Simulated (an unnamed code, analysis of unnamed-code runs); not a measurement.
# V_H in monolayer AlHO2: energy, spin and levels, part 2 of 2

Question: what does V_H cost in monolayer AlHO2, which spin state does it take, and where do its states lie against the vacuum level? Model: a cell of 96 host atoms with 1 H taken out, with vacuum above and below.

unnamed code; plane-wave PAW DFT, PBEsol; supercells relaxed in a periodic cell with vacuum, the primitive cell and the final single points with the Coulomb interaction cut along the normal.

So far. Step 6 (Energies and states on the vacuum scale): Under PBEsol at the zone centre alone, the highest filled state is spin down, spread over 28 of 95 atoms, and the lowest empty one, 0.20 eV above it, is spin down, spread over 2 of 95 atoms.

**6. Energies and states on the vacuum scale (continued)**

Spin density in the cb plane at fractional x = 0.500, through the centre, with atoms of H and O and Al within 0.45 Å of it.

Ten even steps from '0' (0.0 e/Å³) to '9' (1.3 e/Å³), each cell a mean:
```
00000000000000000000000000000000000000000000
00000000000000000000000000000000000000000000
00000000000000000000000000000000000000000000
00000000000000000000000000000000000000000000
00000000000000000000000000000000000000000000
00000000000000000000000000000000000000000000
00000000000000000000000000000000000000000000
00000000000000000000000000000000000000000000
00000000000000000000000000000000000000000000
00000000000000000001210000000000000000000000
00000000000000000003940000000000000000000000
00000000000000000000581000000000000000000000
00000000000000000000341000000000000000000000
00000000000000000000000000000000000000000000
00000000000000000000000000000000000000000000
00000000000000000000000000000000000000000000
00000000000000000000000000000000000000000000
00000000000000000000000000000000000000000000
00000000000000000000000000000000000000000000
00000000000000000000000000000000000000000000
00000000000000000000000000000000000000000000
00000000000000000000000000000000000000000000
00000000000000000000000000000000000000000000
00000000000000000000000000000000000000000000
```
Columns run along c (16.0 Å, from fractional 0.35 to 0.79 of the cell), rows up along b (11.0 Å). Atoms in or near the plane, at fractional coordinates: H at (0.57, 0.10), O at (0.49, 0.18), O at (0.56, 0.17), O at (0.49, 0.51), O at (0.55, 0.52), H at (0.57, 0.77), O at (0.49, 0.84), O at (0.56, 0.84), Al at (0.48, 0.01), Al at (0.48, 0.34), Al at (0.48, 0.68).

Valence density in the cb plane at fractional x = 0.500, through the centre, with atoms of H and O and Al within 0.45 Å of it. It is the smooth field of the valence electrons, not physical close to the nuclei.

Values in e/Å³, 13 rows by 16 columns, each cell a mean:
```
0.0 0.0 0.0 0.1 0.2 0.3 0.1 0.2 0.1 0.0 0.0 0.0 0.0 0.0 0.0 0.0
0.0 0.0 0.0 0.0 1.8 2.7 0.3 3.5 0.8 0.0 0.0 0.0 0.0 0.0 0.0 0.0
0.0 0.0 0.0 0.0 1.4 2.0 0.3 2.7 1.1 0.0 0.0 0.0 0.0 0.0 0.0 0.0
0.0 0.0 0.0 0.1 0.2 0.2 0.1 0.2 0.2 0.0 0.0 0.0 0.0 0.0 0.0 0.0
0.0 0.0 0.0 0.1 0.1 0.2 0.1 0.1 0.0 0.0 0.0 0.0 0.0 0.0 0.0 0.0
0.0 0.0 0.0 0.1 1.1 1.3 0.3 2.6 0.5 0.0 0.0 0.0 0.0 0.0 0.0 0.0
0.0 0.0 0.0 0.1 2.4 3.0 0.4 3.3 0.6 0.0 0.0 0.0 0.0 0.0 0.0 0.0
0.0 0.0 0.0 0.1 0.3 0.4 0.1 0.1 0.0 0.0 0.0 0.0 0.0 0.0 0.0 0.0
0.0 0.0 0.0 0.1 0.1 0.1 0.1 0.0 0.0 0.0 0.0 0.0 0.0 0.0 0.0 0.0
0.0 0.0 0.0 0.1 0.5 0.6 0.1 0.5 0.2 0.0 0.0 0.0 0.0 0.0 0.0 0.0
0.0 0.0 0.0 0.0 2.3 3.6 0.4 4.4 1.1 0.0 0.0 0.0 0.0 0.0 0.0 0.0
0.0 0.0 0.0 0.1 0.7 1.0 0.2 1.5 0.9 0.0 0.0 0.0 0.0 0.0 0.0 0.0
0.0 0.0 0.0 0.1 0.1 0.1 0.1 0.1 0.1 0.0 0.0 0.0 0.0 0.0 0.0 0.0
```
Columns run along c (16.0 Å, from fractional 0.35 to 0.79 of the cell), rows up along b (11.0 Å). Atoms in or near the plane, at fractional coordinates: H at (0.57, 0.10), O at (0.49, 0.18), O at (0.56, 0.17), O at (0.49, 0.51), O at (0.55, 0.52), H at (0.57, 0.77), O at (0.49, 0.84), O at (0.56, 0.84), Al at (0.48, 0.01), Al at (0.48, 0.34), Al at (0.48, 0.68).

Electrostatic potential energy in the cb plane at fractional x = 0.500, through the centre, with atoms of H and O and Al within 0.45 Å of it. With pseudopotentials it is smooth inside the atoms' cores, unlike the true potential.

Ten even steps from '0' (-38 eV) to '9' (1 eV), each cell a mean:
```
99999999987455468999999999999999999999999999
99999999998765688999999999999999999999999999
99999999999951158886226999999999999999999999
99999999999920028883001899999999999999999999
99999999999951158886101689999999999999999999
99999999998765689999840389999999999999999999
99999999997455468999987789999999999999999999
99999999986477558999999999999999999999999999
99999999987455468999999999999999999999999999
99999999998765689998779999999999999999999999
99999999999951268883005999999999999999999999
99999999999820038882003999999999999999999999
99999999999941168887348999999999999999999999
99999999998765689999999999999999999999999999
99999999997455468999999999999999999999999999
99999999986477558999999999999999999999999999
99999999987455468999999999999999999999999999
99999999998765688999999999999999999999999999
99999999999961158887327999999999999999999999
99999999999930028883002899999999999999999999
99999999999951158885001799999999999999999999
99999999998765689999730489999999999999999999
99999999997455468999985789999999999999999999
99999999986477558999999999999999999999999999
```
Columns run along c (16.0 Å, from fractional 0.35 to 0.79 of the cell; values clipped at the 3rd and 97th percentile), rows up along b (11.0 Å). Atoms in or near the plane, at fractional coordinates: H at (0.57, 0.10), O at (0.49, 0.18), O at (0.56, 0.17), O at (0.49, 0.51), O at (0.55, 0.52), H at (0.57, 0.77), O at (0.49, 0.84), O at (0.56, 0.84), Al at (0.48, 0.01), Al at (0.48, 0.34), Al at (0.48, 0.68).

Formation energy from total energies, with H (H2 molecule) as references:

```csv
total moment (μB),formation energy (eV)
1,3.14
```

Levels in the gap that spread over about a quarter of the atoms at most (wider ones, and those within about 0.1 eV of an edge, are left out):

```csv
spin,occupation,above the perfect sheet's valence top (eV),atoms it spreads over
down,0.00,0.13,2.0
```

**7. Outcome**

```yaml
valence_top_of_the_perfect_sheet_below_vacuum: 5.71 eV
gap_of_the_perfect_sheet_pbesol: 4.35 eV
largest_displacement_common_shift_taken_out: 0.17 Å
atoms_nearest_to_the_centre: O 1.14, Al 2.43, Al 2.43, O 2.75, O 2.75, H 2.84, H 2.84 Å
formation_energy_elements_as_references_pbesol: 3.14 eV
moment_of_the_lowest_state_among_those_obtained: 1 μB
levels_over_0p1_ev_inside_the_gap_on_about_a_quarter_of_the_atoms_or_fewer: 1
```

What this shows: Under PBEsol the neutral defect costs 3.14 eV against the perfect sheet and the elements' reference phases, with the moment held at 1 μB, the only one obtained. 1 localised Kohn–Sham level lies inside the gap, counting those on about a quarter of the atoms or fewer and clear of the band edges; the lowest empty one is 4.23 eV below the conduction bottom. Limits: the images lie 11.0 Å apart in the plane; semilocal functionals make the gap too small and spread bound carriers; Kohn–Sham levels are not transition levels, and excitons, strong in sheets, are left out; a free-standing sheet, no substrate.

Measured cost of this study's runs, whether or not they are used above (unnamed code, cutoff 420 eV), on shared hosts:

| run | level | formula | atoms | charge | k-mesh | hardware | runs | wall time |
| --- | --- | --- | --- | --- | --- | --- | --- | --- |
| relaxation of atoms | PBEsol | H | 2 | 0 | 1×1×1 | 1 thread of Arm Neoverse V2 | 1 | 14 s |
| cell relaxation | PBEsol | AlHO2 | 8 | 0 | 11×9×1 | 4 threads of Intel Xeon 6975P-C (Granite Rapids) | 1 | 39 s |
| SCF | PBEsol | AlHO2 | 96 | 0 | 1×1×1 | 4 threads of Intel Xeon 6975P-C (Granite Rapids) | 1 | 6 s |
| relaxation of atoms | PBEsol | AlHO2 | 96 | 0 | 1×1×1 | 4 threads of Intel Xeon 6975P-C (Granite Rapids) | 1 | 29 s |
| SCF and bands | PBEsol | AlHO2 | 8 | 0 | 4×3×1 to 9×6×1 | 4 threads of Intel Xeon 6975P-C (Granite Rapids) | 5 | 3.3 to 4.2 s each |
| relaxation of atoms | PBEsol, spin-polarised | Al24H23O48 | 95 | 0 | 1×1×1 to 2×2×1 | 4 threads of Intel Xeon 6975P-C (Granite Rapids) | 3 | 2.5 to 5.1 min each |
| relaxation of atoms | PBEsol | Al24H23O48 | 95 | +1 | 1×1×1 to 2×2×1 | 4 threads of Intel Xeon 6975P-C (Granite Rapids) | 2 | 89 s to 8.5 min each |
| SCF and DOS | PBEsol, spin-polarised | Al24H23O48 | 95 | 0 | 1×1×1 | 4 threads of Intel Xeon 6975P-C (Granite Rapids) | 1 | 90 s |
| SCF | PBEsol | Al24H23O48 | 95 | +1 | 1×1×1 | 4 threads of Intel Xeon 6975P-C (Granite Rapids) | 1 | 45 s |
| relaxation of atoms | PBEsol, spin-polarised | Al18H17O36 | 71 | 0 | 3×2×1 | 4 threads of Intel Xeon 6975P-C (Granite Rapids) | 2 | 1.9 to 3.9 min each |
| relaxation of atoms | PBEsol | Al18H17O36 | 71 | +1 | 3×2×1 | 4 threads of Intel Xeon 6975P-C (Granite Rapids) | 1 | 3.7 min |
| SCF | PBEsol, spin-polarised | Al24H23O48 | 95 | 0 | 1×1×1 | 4 threads of Intel Xeon 6975P-C (Granite Rapids) | 1 | 68 s |
| relaxation of atoms | PBEsol, spin-polarised | O | 2 | 0 | 1×1×1 | 1 thread of Arm Neoverse V2 | 1 | 1.8 min |
| cell relaxation | PBEsol | Al | 1 | 0 | 16×16×16 | 1 thread of Arm Neoverse V2 | 1 | 5.9 s |

[Logs are printed without paths, hosts, clocks, repeated set-up lines and the standing remarks that a program may print on its own settings, such as how far it seeks lower states.]

[Hosts, paths, dates, database ids (printed as entryN), source tags and the programs' standing remarks are cut or masked in the printed files.]

[Maps of the electrostatic potential energy from the unnamed code leave out the sawtooth potential of an applied field or a dipole correction, so their vacuum need not be flat.]
